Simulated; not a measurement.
# As_S (−1) in a 28-atom cell of CaLa2S4 (I-42d)

How does the lattice of CaLa2S4 (I-42d) respond to As_S at charge −1, and which states lie at the filling edge? The model is a cell of 28 host atoms with 1 S taken out and 1 As put in.

Method: plane-wave PAW DFT, PBEsol; relaxation and single points of a defect supercell at fixed charge in a uniform background.

**1. Set-up**

The cell holds 28 atoms: 4 Ca, 8 La, 15 S and 1 As. Cell: a = 8.547 Å, b = 8.547 Å, c = 8.593 Å, α = 90.0°, β = 90.0°, γ = 90.0°. It derives from CaLa2S4 (space group I-42d). Nearest the centre at fractional (0.823, 0.575, 0.551): As16 at 0.00 Å, Ca2 at 2.86 Å, La6 at 2.88 Å, La8 at 2.89 Å, La12 at 3.01 Å, Ca3 at 3.06 Å, La9 at 3.09 Å, S18 at 3.26 Å. The cell carries charge −1.

The host's dielectric constants go in as inputs: (7.84, 7.84, 7.91) for the electrons alone, (19.33, 19.33, 21.07) with the ions, computed on the host (DFPT, PBEsol).

The cell's shortest repeat is 8.5 Å.

**2. Relaxation, PBEsol**

Each atom starts 0.03 Å or so off its site in a random direction. Forces are taken on a 2×2×2 shifted mesh. The cell holds 1 electron more than the neutral one, with a uniform background that keeps it neutral on the whole.

qm1.relax/input.yaml

```yaml
crystal:
  lattice:
    - [8.54720124, 0.0, 0.0]
    - [0.0, 8.54720124, 0.0]
    - [0.0, 0.0, 8.59312352]
  atoms:
    - { symbol: Ca, position: [0.0, 0.0, 0.0] }
    - { symbol: Ca, position: [0.5, 0.5, 0.5] }
    - { symbol: Ca, position: [0.0, 0.5, 0.25] }
    - { symbol: Ca, position: [0.5, 0.0, 0.75] }
    - { symbol: La, position: [0.37057024, 0.75, 0.125] }
    - { symbol: La, position: [0.87057024, 0.25, 0.625] }
    - { symbol: La, position: [0.25, 0.12942976, 0.375] }
    - { symbol: La, position: [0.75, 0.62942976, 0.875] }
    - { symbol: La, position: [0.12942976, 0.75, 0.625] }
    - { symbol: La, position: [0.62942976, 0.25, 0.125] }
    - { symbol: La, position: [0.25, 0.37057024, 0.875] }
    - { symbol: La, position: [0.75, 0.87057024, 0.375] }
    - { symbol: S, position: [0.07463264, 0.82254869, 0.30055676] }
    - { symbol: S, position: [0.57463264, 0.32254869, 0.80055676] }
    - { symbol: S, position: [0.32254869, 0.07463264, 0.05055676] }
    - { symbol: S, position: [0.82254869, 0.57463264, 0.55055676] }
    - { symbol: S, position: [0.32254869, 0.42536736, 0.19944324] }
    - { symbol: S, position: [0.82254869, 0.92536736, 0.69944324] }
    - { symbol: S, position: [0.17745131, 0.42536736, 0.55055676] }
    - { symbol: S, position: [0.67745131, 0.92536736, 0.05055676] }
    - { symbol: S, position: [0.42536736, 0.82254869, 0.44944324] }
    - { symbol: S, position: [0.92536736, 0.32254869, 0.94944324] }
    - { symbol: S, position: [0.07463264, 0.67745131, 0.94944324] }
    - { symbol: S, position: [0.57463264, 0.17745131, 0.44944324] }
    - { symbol: S, position: [0.17745131, 0.07463264, 0.69944324] }
    - { symbol: S, position: [0.67745131, 0.57463264, 0.19944324] }
    - { symbol: S, position: [0.42536736, 0.67745131, 0.80055676] }
    - { symbol: S, position: [0.92536736, 0.17745131, 0.30055676] }
  supercell: [1, 1, 1]
  defects: [{ substitution: { at: 15, symbol: As } }]
total_charge: -1
basis:
  ecutwfc: 420
  xc_grid: 2
hamiltonian:
  xc: pbesol
  pseudopotentials: { kind: paw, paw: { folder: soft_1 }, xc_functional: pbe }
kpoints:
  mp_grid: { grid: [2, 2, 2], shift: [0.5, 0.5, 0.5] }
scf:
  occupations: { method: fixed }
  max_iter: 60
output:
  forces: true
  charged_corrections:
    epsilon: [7.84, 7.84, 7.91]
    static_epsilon: [19.33, 19.33, 21.07]
relax:
  f_tol: 0.02
  max_steps: 80
  random_displacement: { amplitude: 0.03, seed: 8718 }
checkpoint:
  write: "../qm1.relax.run"
  compress: false
  write_wavefunctions: true
  write_every: 100000
```

Run with:

```console
$ dft run input.yaml --threads 4 --pin off --max-ram 15073MiB --backend cpu --events-out ev --progress --plain --runs-dir out
```

Numbers of over 12 decimals in the logs are rounded to 6 here.

The program printed:

```text
[... repeated set-up lines and file paths are left out, and long positions are rounded to six places ...]
Engine: dft, x86_64-unknown-linux-gnu
Pseudopotentials: kind: paw
Pseudopotential: Ca, paw, valence charge 10, recommended cutoff 420 eV (normal), soft_1/Ca.paw
Pseudopotential: La, paw, valence charge 11, recommended cutoff 420 eV (normal), soft_1/La.paw
Pseudopotential: S, paw, valence charge 6, recommended cutoff 420 eV (normal), soft_1/S.paw
Pseudopotential: As, paw, valence charge 15, recommended cutoff 420 eV (normal), soft_1/As.paw
Functional definition: PBEsol
  exchange = pbesol_x
  correlation = pbesol_c
Crystal: 28 atoms, lattice volume = 627.768 Å³
Basis set: ecut = 420 eV, 12245 PW (Γ), exchange–correlation on 120×120×120 points (8 copies of the dense FFT grid, shifted against one another)
Bands: 145, of which v1, the nominal top of the filled ones, is band 117 counted from 1 (116 counted from 0)
Symmetry: 1 space group operations
k-points: 4 of 8 (time reversal used)
Non-local potential: Ca, projectors of the file, l = 0: 3, l = 1: 2, l = 2: 2
Non-local potential: La, projectors of the file, l = 0: 3, l = 1: 2, l = 2: 2, l = 3: 3
Non-local potential: S, projectors of the file, l = 0: 2, l = 1: 2, l = 2: 1
Non-local potential: As, projectors of the file, l = 0: 2, l = 1: 2, l = 2: 3, l = 3: 1
PAW form: soft (Blöchl's): semilocal exchange-correlation on the pseudo side does not see the compensation charge
PAW frozen core: Ca, regenerated for the run's functional, and the local potential with it (the file was generated under x = pbe(κ = 0.804, μ = 0.219515), c = pbe(β = 0.066725))
PAW frozen core: La, regenerated for the run's functional, and the local potential with it (the file was generated under x = pbe(κ = 0.804, μ = 0.219515), c = pbe(β = 0.066725))
PAW frozen core: S, regenerated for the run's functional, and the local potential with it (the file was generated under x = pbe(κ = 0.804, μ = 0.219515), c = pbe(β = 0.066725))
PAW frozen core: As, regenerated for the run's functional, and the local potential with it (the file was generated under x = pbe(κ = 0.804, μ = 0.219515), c = pbe(β = 0.066725))
PAW one-centre angular grid: Ca, 110 points (default); XC on 64 Gauss nodes
PAW one-centre angular grid: La, 590 points (default); XC on 64 Gauss nodes
PAW one-centre angular grid: S, 110 points (default); XC on 64 Gauss nodes
PAW one-centre angular grid: As, 590 points (default); XC on 64 Gauss nodes
Initial density: superposition of atomic densities (chi_scale 0.1, normalization cell, long waves kept (reshape's long-wave potential 0.02 eV rms))
Initial wavefunctions: pseudopotential atomic-orbital guess
Functional: x = pbesol(κ = 0.804, μ = 0.123457), c = pbesol(β = 0.046)
SCF iter   1: F=—  HF=-74606.264127 eV  |F-HF|=—  |Δ(HF+E_count)|=         —  Δρ=3.31e-2  dr2=1.13e1  ethr=3.10e-3  ⟨swp⟩=8.0  Hψ=2068  notcnv=0  defer=85
preconditioner: auto → Resta (q_TF=auto, 2.315 Å⁻¹)  ε∞=5.2  [insulator: Δε(μ)=1.655 eV  Ē_g=9.603 eV  n_scr=130 (ndim 8)  ℏωp=19.7 eV  f_vac=0.000  ε∞_Penn≈5.2]
SCF iter   2: F=—  HF=-74603.499417 eV  |F-HF|=—  |Δ(HF+E_count)|=    2.76e0  Δρ=1.45e-2  dr2=1.45e0  ethr=3.10e-3  ⟨swp⟩=6.0  Hψ=1357  notcnv=0  defer=96
SCF iter   3: F=—  HF=-74603.206711 eV  |F-HF|=—  |Δ(HF+E_count)|=   2.93e-1  Δρ=6.26e-3  dr2=2.59e-1  ethr=6.21e-4  ⟨swp⟩=4.5  Hψ=1043  notcnv=0  defer=102
SCF iter   4: F=—  HF=-74603.186912 eV  |F-HF|=—  |Δ(HF+E_count)|=   1.98e-2  Δρ=1.14e-3  dr2=1.14e-2  ethr=1.11e-4  ⟨swp⟩=4.2  Hψ=988  notcnv=0  defer=103
SCF iter   5: F=—  HF=-74603.187333 eV  |F-HF|=—  |Δ(HF+E_count)|=   4.21e-4  Δρ=4.21e-4  dr2=1.63e-3  ethr=4.88e-6  ⟨swp⟩=3.5  Hψ=1012  notcnv=0  defer=104
SCF iter   6: F=—  HF=-74603.186548 eV  |F-HF|=—  |Δ(HF+E_count)|=   7.85e-4  Δρ=1.66e-4  dr2=1.87e-4  ethr=6.95e-7  ⟨swp⟩=3.0  Hψ=1020  notcnv=0  defer=104
SCF iter   7: F=—  HF=-74603.186588 eV  |F-HF|=—  |Δ(HF+E_count)|=   4.04e-5  Δρ=4.19e-5  dr2=1.43e-5  ethr=7.99e-8  ⟨swp⟩=2.0  Hψ=949  notcnv=0  defer=104
SCF iter   8: F=-74603.186592 eV  HF=-74603.186592 eV  |F-HF|=5.48e-7  |Δ(HF+E_count)|=   4.31e-6  Δρ=1.06e-5  dr2=1.34e-6  ethr=4.27e-9  ⟨swp⟩=5.0  Hψ=2104  notcnv=0
SCF 1 converged in 8 iterations: F = -74603.186592 eV  dr2 = 1.34e-6
  greatest PAW one-centre occupation: 0.999 electrons in one spin orbital (limit 2), on the As atom at site 15 (counted from 0), in its partial waves of l = 2
relax step   1: F+E_penalty+E_count = -74603.18659177 eV  Δ(F+E_penalty+E_count) = +0.000e0 eV  max|allowed force component| = 4.334e-1 eV/Å  Δτ_max = 0.0000 Å  (8 SCF iters, dr2 threshold 1.00e-5 eV, accepted)
[... the SCF cycles and remarks between the steps are left out from here to the last step ...]
relax step   2: F+E_penalty+E_count = -74602.99044391 eV  Δ(F+E_penalty+E_count) = +1.961e-1 eV  max|allowed force component| = 7.892e-1 eV/Å  Δτ_max = 0.1937 Å  (6 SCF iters, dr2 threshold 1.17e-5 eV, rejected (line search))
relax step   3: F+E_penalty+E_count = -74603.29670867 eV  Δ(F+E_penalty+E_count) = -1.101e-1 eV  max|allowed force component| = 5.100e-2 eV/Å  Δτ_max = 0.0734 Å  (8 SCF iters, accepted)
SCF iter   1: F=—  HF=-74603.299538 eV  |F-HF|=—  |Δ(HF+E_count)|=         —  Δρ=4.62e-4  dr2=2.75e-3  ethr=1.29e-5  ⟨swp⟩=6.8  Hψ=1327  notcnv=0  defer=104
SCF iter   2: F=—  HF=-74603.298922 eV  |F-HF|=—  |Δ(HF+E_count)|=   6.16e-4  Δρ=2.21e-4  dr2=4.59e-4  ethr=1.17e-6  ⟨swp⟩=2.0  Hψ=1006  notcnv=0  defer=104
SCF iter   3: F=—  HF=-74603.298800 eV  |F-HF|=—  |Δ(HF+E_count)|=   1.22e-4  Δρ=5.51e-5  dr2=2.46e-5  ethr=1.96e-7  ⟨swp⟩=2.0  Hψ=956  notcnv=0  defer=103
SCF iter   4: F=—  HF=-74603.298514 eV  |F-HF|=—  |Δ(HF+E_count)|=   2.86e-4  Δρ=1.60e-5  dr2=2.39e-6  ethr=1.05e-8  ⟨swp⟩=2.0  Hψ=956  notcnv=0  defer=101
SCF iter   5: F=—  HF=-74603.298514 eV  |F-HF|=—  |Δ(HF+E_count)|=   4.08e-7  Δρ=5.04e-6  dr2=1.61e-7  ethr=1.02e-9  ⟨swp⟩=2.0  Hψ=956  notcnv=0  defer=101
SCF iter   6: F=-74603.298514 eV  HF=-74603.298514 eV  |F-HF|=6.18e-9  |Δ(HF+E_count)|=   2.52e-8  Δρ=2.25e-6  dr2=2.24e-8  ethr=4.27e-11  ⟨swp⟩=6.0  Hψ=2191  notcnv=0
SCF 4 converged in 6 iterations: F = -74603.298514 eV  dr2 = 2.24e-8
relax step   4: F+E_penalty+E_count = -74603.29851361 eV  Δ(F+E_penalty+E_count) = -1.805e-3 eV  max|allowed force component| = 9.264e-3 eV/Å  Δτ_max = 0.0135 Å  (6 SCF iters, accepted)
NSCF: frozen V_eff on 4 k-points
the band table was solved once a step of the walk had ended and its energy, with any forces and stress, was formed, with the checks that follow a solve (3588 applications of the Hamiltonian). They found nothing against the state; [...]
SCF converged after 6 iterations
Free energy (F): -74603.298514 eV
Harris-Foulkes:  -74603.298514 eV  (|F-HF|=6.18e-9)
Internal energy: -74603.298514 eV  (E = F + TS)
E sigma→0 (E₀):  -74603.298514 eV
Fermi energy:    9.571122 eV
--- Per-component energies (eV) ---
  E_band       = -775.548033
  E_kinetic    = 4225.565656
  E_local      = -8681.230017  (includes V_loc(G=0)·N_el)
  E_nonlocal   = 1206.761999
  E_hartree    = 3384.383809
  E_xc         = -3063.359901
  E_vxc        = -3143.956885  (∫ρ·V_xc dr)
  E_paw        = -56866.958357  (= ΣΔE_a)
  E_vpaw       = -1151.453679  (= ΣTr[D̂ρ^β])
  E_aug_tail   = -0.000031  (compensation charges beyond the density's cutoff)
  E_ewald      = -14812.184810
  E_core_change = 3.723138  (= ΣΔE_core)
  E_smearing   = -0.000000  (= −TS)
  E_closure    = 0.000000  (closes the sum)
  E_deformation_potential = -17.630083  (in the stress; not in F)
  Σ components = -74603.298514   (vs F -74603.298514, Δ=0.00e0)
--- Forces (eV/Å), atoms counted from 1 ---
  atom   1  Ca    -0.00422475    -0.00361250     0.00299560
  atom   2  Ca     0.00535171    -0.00116466     0.00627920
  atom   3  Ca    -0.00579182     0.00049571    -0.00757719
  atom   4  Ca     0.00493276    -0.00278482    -0.00378590
  atom   5  La    -0.00091617     0.00268285     0.00593918
  atom   6  La     0.00785239    -0.00201509    -0.00231291
  atom   7  La     0.00215520    -0.00546682     0.00800534
  atom   8  La     0.00025855    -0.00217999    -0.00843848
  atom   9  La    -0.00701204    -0.00127418    -0.00552149
  atom  10  La    -0.00401973     0.00837375     0.00465766
  atom  11  La     0.00357143     0.00577971     0.00011787
  atom  12  La    -0.00459164     0.00568819    -0.00739736
  atom  13  S      0.00065701    -0.00111007    -0.00211624
  atom  14  S      0.00088788    -0.00388041     0.00141531
  atom  15  S      0.00685439     0.00115854    -0.00614942
  atom  16  As     0.00045856    -0.00000926     0.00161837
  atom  17  S      0.00475894    -0.00079892    -0.00036496
  atom  18  S      0.00173224     0.00136792     0.00926142
  atom  19  S     -0.00233163    -0.00274863    -0.00229387
  atom  20  S      0.00012342     0.00028435     0.00004743
  atom  21  S     -0.00020527     0.00295733     0.00008877
  atom  22  S     -0.00316680    -0.00543114     0.00060755
  atom  23  S     -0.00116265    -0.00193147     0.00298248
  atom  24  S     -0.00079378     0.00602713    -0.00323678
  atom  25  S     -0.00566769     0.00196975     0.00065247
  atom  26  S     -0.00169847    -0.00583776     0.00562154
  atom  27  S      0.00331429    -0.00044222     0.00185062
  atom  28  S     -0.00132947     0.00388739    -0.00301292
  max |Σ_I F_I| component: 6.67e-5 eV/Å
--- Charged-cell corrections in eV (Makov–Payne, q = -1.000 e, ε = [19.330, 19.330, 21.070]) ---
  F (periodic)     = -74603.298514  (uncorrected; the corrections below are reported, never added to it)
  E_corr1          = +0.119869  (monopole, q²α_M/2ε̄L, of the cell on which ε is isotropic)
  F Makov-Payne    = -74603.178644  (F + E_corr1; no measured alignment; for a localised charge, not one spread in a band: unchecked)
  no potential alignment in this run, which stands beside a crystal: run the host's input off dft write-host-input, and read the two finished runs by dft place-levels (neither reads a slab, a wire or a sheet, whose cell leaves a vacuum)
--- Band table (eV) ---
  k-point 0: bands = ["-30.4695", "-30.4622", "-30.2780", "-30.2364", [... 137 left out ...] "12.4331", "12.4476", "12.4580", "12.4783"]
  k-point 1: bands = ["-30.4695", "-30.4622", "-30.2780", "-30.2364", [... 137 left out ...] "12.4225", "12.4425", "12.4661", "12.4741"]
  [... further k-points left out ...]
--- Relaxed structure (4 steps of the walk, 3 accepted, 0 SCFs on fresh bases) ---
  F+E_penalty+E_count = -74603.29851361 eV   max|allowed force component| = 9.264e-3 eV/Å
  atoms:
    - { symbol: Ca, position: [0.000104, -0.000715, 2.7116701810437387e-5] }
    - { symbol: Ca, position: [0.499095, 0.499724, 0.498532] }
    - { symbol: Ca, position: [9.571740236708281e-5, 0.500744, 0.249098] }
    - { symbol: Ca, position: [0.500945, -0.000732, 0.750017] }
    - { symbol: La, position: [0.371671, 0.749932, 0.124524] }
    - { symbol: La, position: [0.872171, 0.249655, 0.625567] }
    - { symbol: La, position: [0.250224, 0.128886, 0.375004] }
    - { symbol: La, position: [0.749779, 0.629707, 0.872942] }
    - { symbol: La, position: [0.128380, 0.749094, 0.623860] }
    - { symbol: La, position: [0.630359, 0.250638, 0.125600] }
    - { symbol: La, position: [0.250148, 0.370505, 0.874121] }
    - { symbol: La, position: [0.751215, 0.871726, 0.375076] }
    - { symbol: S, position: [0.078016, 0.826002, 0.297149] }
    - { symbol: S, position: [0.573461, 0.319528, 0.803245] }
    - { symbol: S, position: [0.322761, 0.075005, 0.050589] }
    - { symbol: As, position: [0.827012, 0.575419, 0.544488] }
    - { symbol: S, position: [0.322571, 0.424781, 0.198446] }
    - { symbol: S, position: [0.822479, 0.926317, 0.702234] }
    - { symbol: S, position: [0.181969, 0.422747, 0.550545] }
    - { symbol: S, position: [0.676582, 0.925956, 0.050003] }
    - { symbol: S, position: [0.425065, 0.823745, 0.448251] }
    - { symbol: S, position: [0.926338, 0.321412, 0.951080] }
    - { symbol: S, position: [0.075921, 0.677511, 0.950084] }
    - { symbol: S, position: [0.574112, 0.177018, 0.449576] }
    - { symbol: S, position: [0.179003, 0.073899, 0.700354] }
    - { symbol: S, position: [0.675061, 0.574989, 0.197588] }
    - { symbol: S, position: [0.424208, 0.677169, 0.800770] }
    - { symbol: S, position: [0.926606, 0.176999, 0.299278] }
```

Wall time 23 s (4 threads of Intel Xeon 6975P-C (Granite Rapids), shared host); peak memory 2.1 GiB; 89 s of CPU time.

The steps of the relaxation:

```csv
step,energy less that of the first step (eV),largest force component (eV/Å)
1,0.0000,0.4334
2,0.1961,0.7892
3,-0.1101,0.0510
4,-0.1119,0.0093
```

Relaxation step 2 was tried and not accepted.

The atoms that moved most (Å, from the sites as typed, ahead of the random displacement, the mean shift of all atoms taken out):

```csv
atom,dx,dy,dz,length
As16,0.033,0.007,-0.048,0.059
S13,0.024,0.030,-0.026,0.046
S19,0.034,-0.022,0.004,0.040
S14,-0.015,-0.025,0.027,0.040
S18,-0.005,0.009,0.028,0.030
S26,-0.025,0.004,-0.012,0.028
S22,0.004,-0.009,0.018,0.020
La9,-0.014,-0.007,-0.006,0.017
```

Final coordinates:

```xyz
28
Lattice="8.5472 0.0000 0.0000 0.0000 8.5472 0.0000 0.0000 0.0000 8.5931" Properties=species:S:1:pos:R:3 pbc="T T T"
Ca    0.0009   -0.0061    0.0002
Ca    4.2659    4.2712    4.2840
Ca    0.0008    4.2800    2.1405
Ca    4.2817   -0.0063    6.4450
La    3.1767    6.4098    1.0701
La    7.4546    2.1339    5.3756
La    2.1387    1.1016    3.2225
La    6.4085    5.3822    7.5013
La    1.0973    6.4027    5.3609
La    5.3878    2.1423    1.0793
La    2.1381    3.1668    7.5114
La    6.4208    7.4508    3.2231
S     0.6668    7.0600    2.5534
S     4.9015    2.7311    6.9024
S     2.7587    0.6411    0.4347
As    7.0686    4.9182    4.6788
S     2.7571    3.6307    1.7053
S     7.0299    7.9174    6.0344
S     1.5553    3.6133    4.7309
S     5.7829    7.9143    0.4297
S     3.6331    7.0407    3.8519
S     7.9176    2.7472    8.1727
S     0.6489    5.7908    8.1642
S     4.9071    1.5130    3.8633
S     1.5300    0.6316    6.0182
S     5.7699    4.9145    1.6979
S     3.6258    5.7879    6.8811
S     7.9199    1.5128    2.5717
```

The largest force component ends at 0.0093 eV/Å, within the tolerance of 0.02 eV/Å. The energy fell by 0.11 eV, counted from the randomly displaced start.

Neighbours of As16 at the end:

```csv
atom,distance (Å)
La6,2.896
Ca2,2.903
La8,2.936
La12,2.992
Ca3,3.006
La9,3.050
S26,3.252
S18,3.292
S19,3.303
```

(Part 1 of 2 ends here.)

[Logs are printed without paths, hosts, clocks, repeated set-up lines and the standing remarks that a program may print on its own settings, such as how far it seeks lower states.]

[Hosts, paths, dates, database ids (printed as entryN), source tags and the programs' standing remarks are cut or masked in the printed files.]

[A defect's name tells the site on which it was built; relaxed atoms can leave that site.]

[For some hosts the program warned that the k-mesh of the response run may be too coarse for force constants and the static dielectric constant; such warnings are not shown here.]
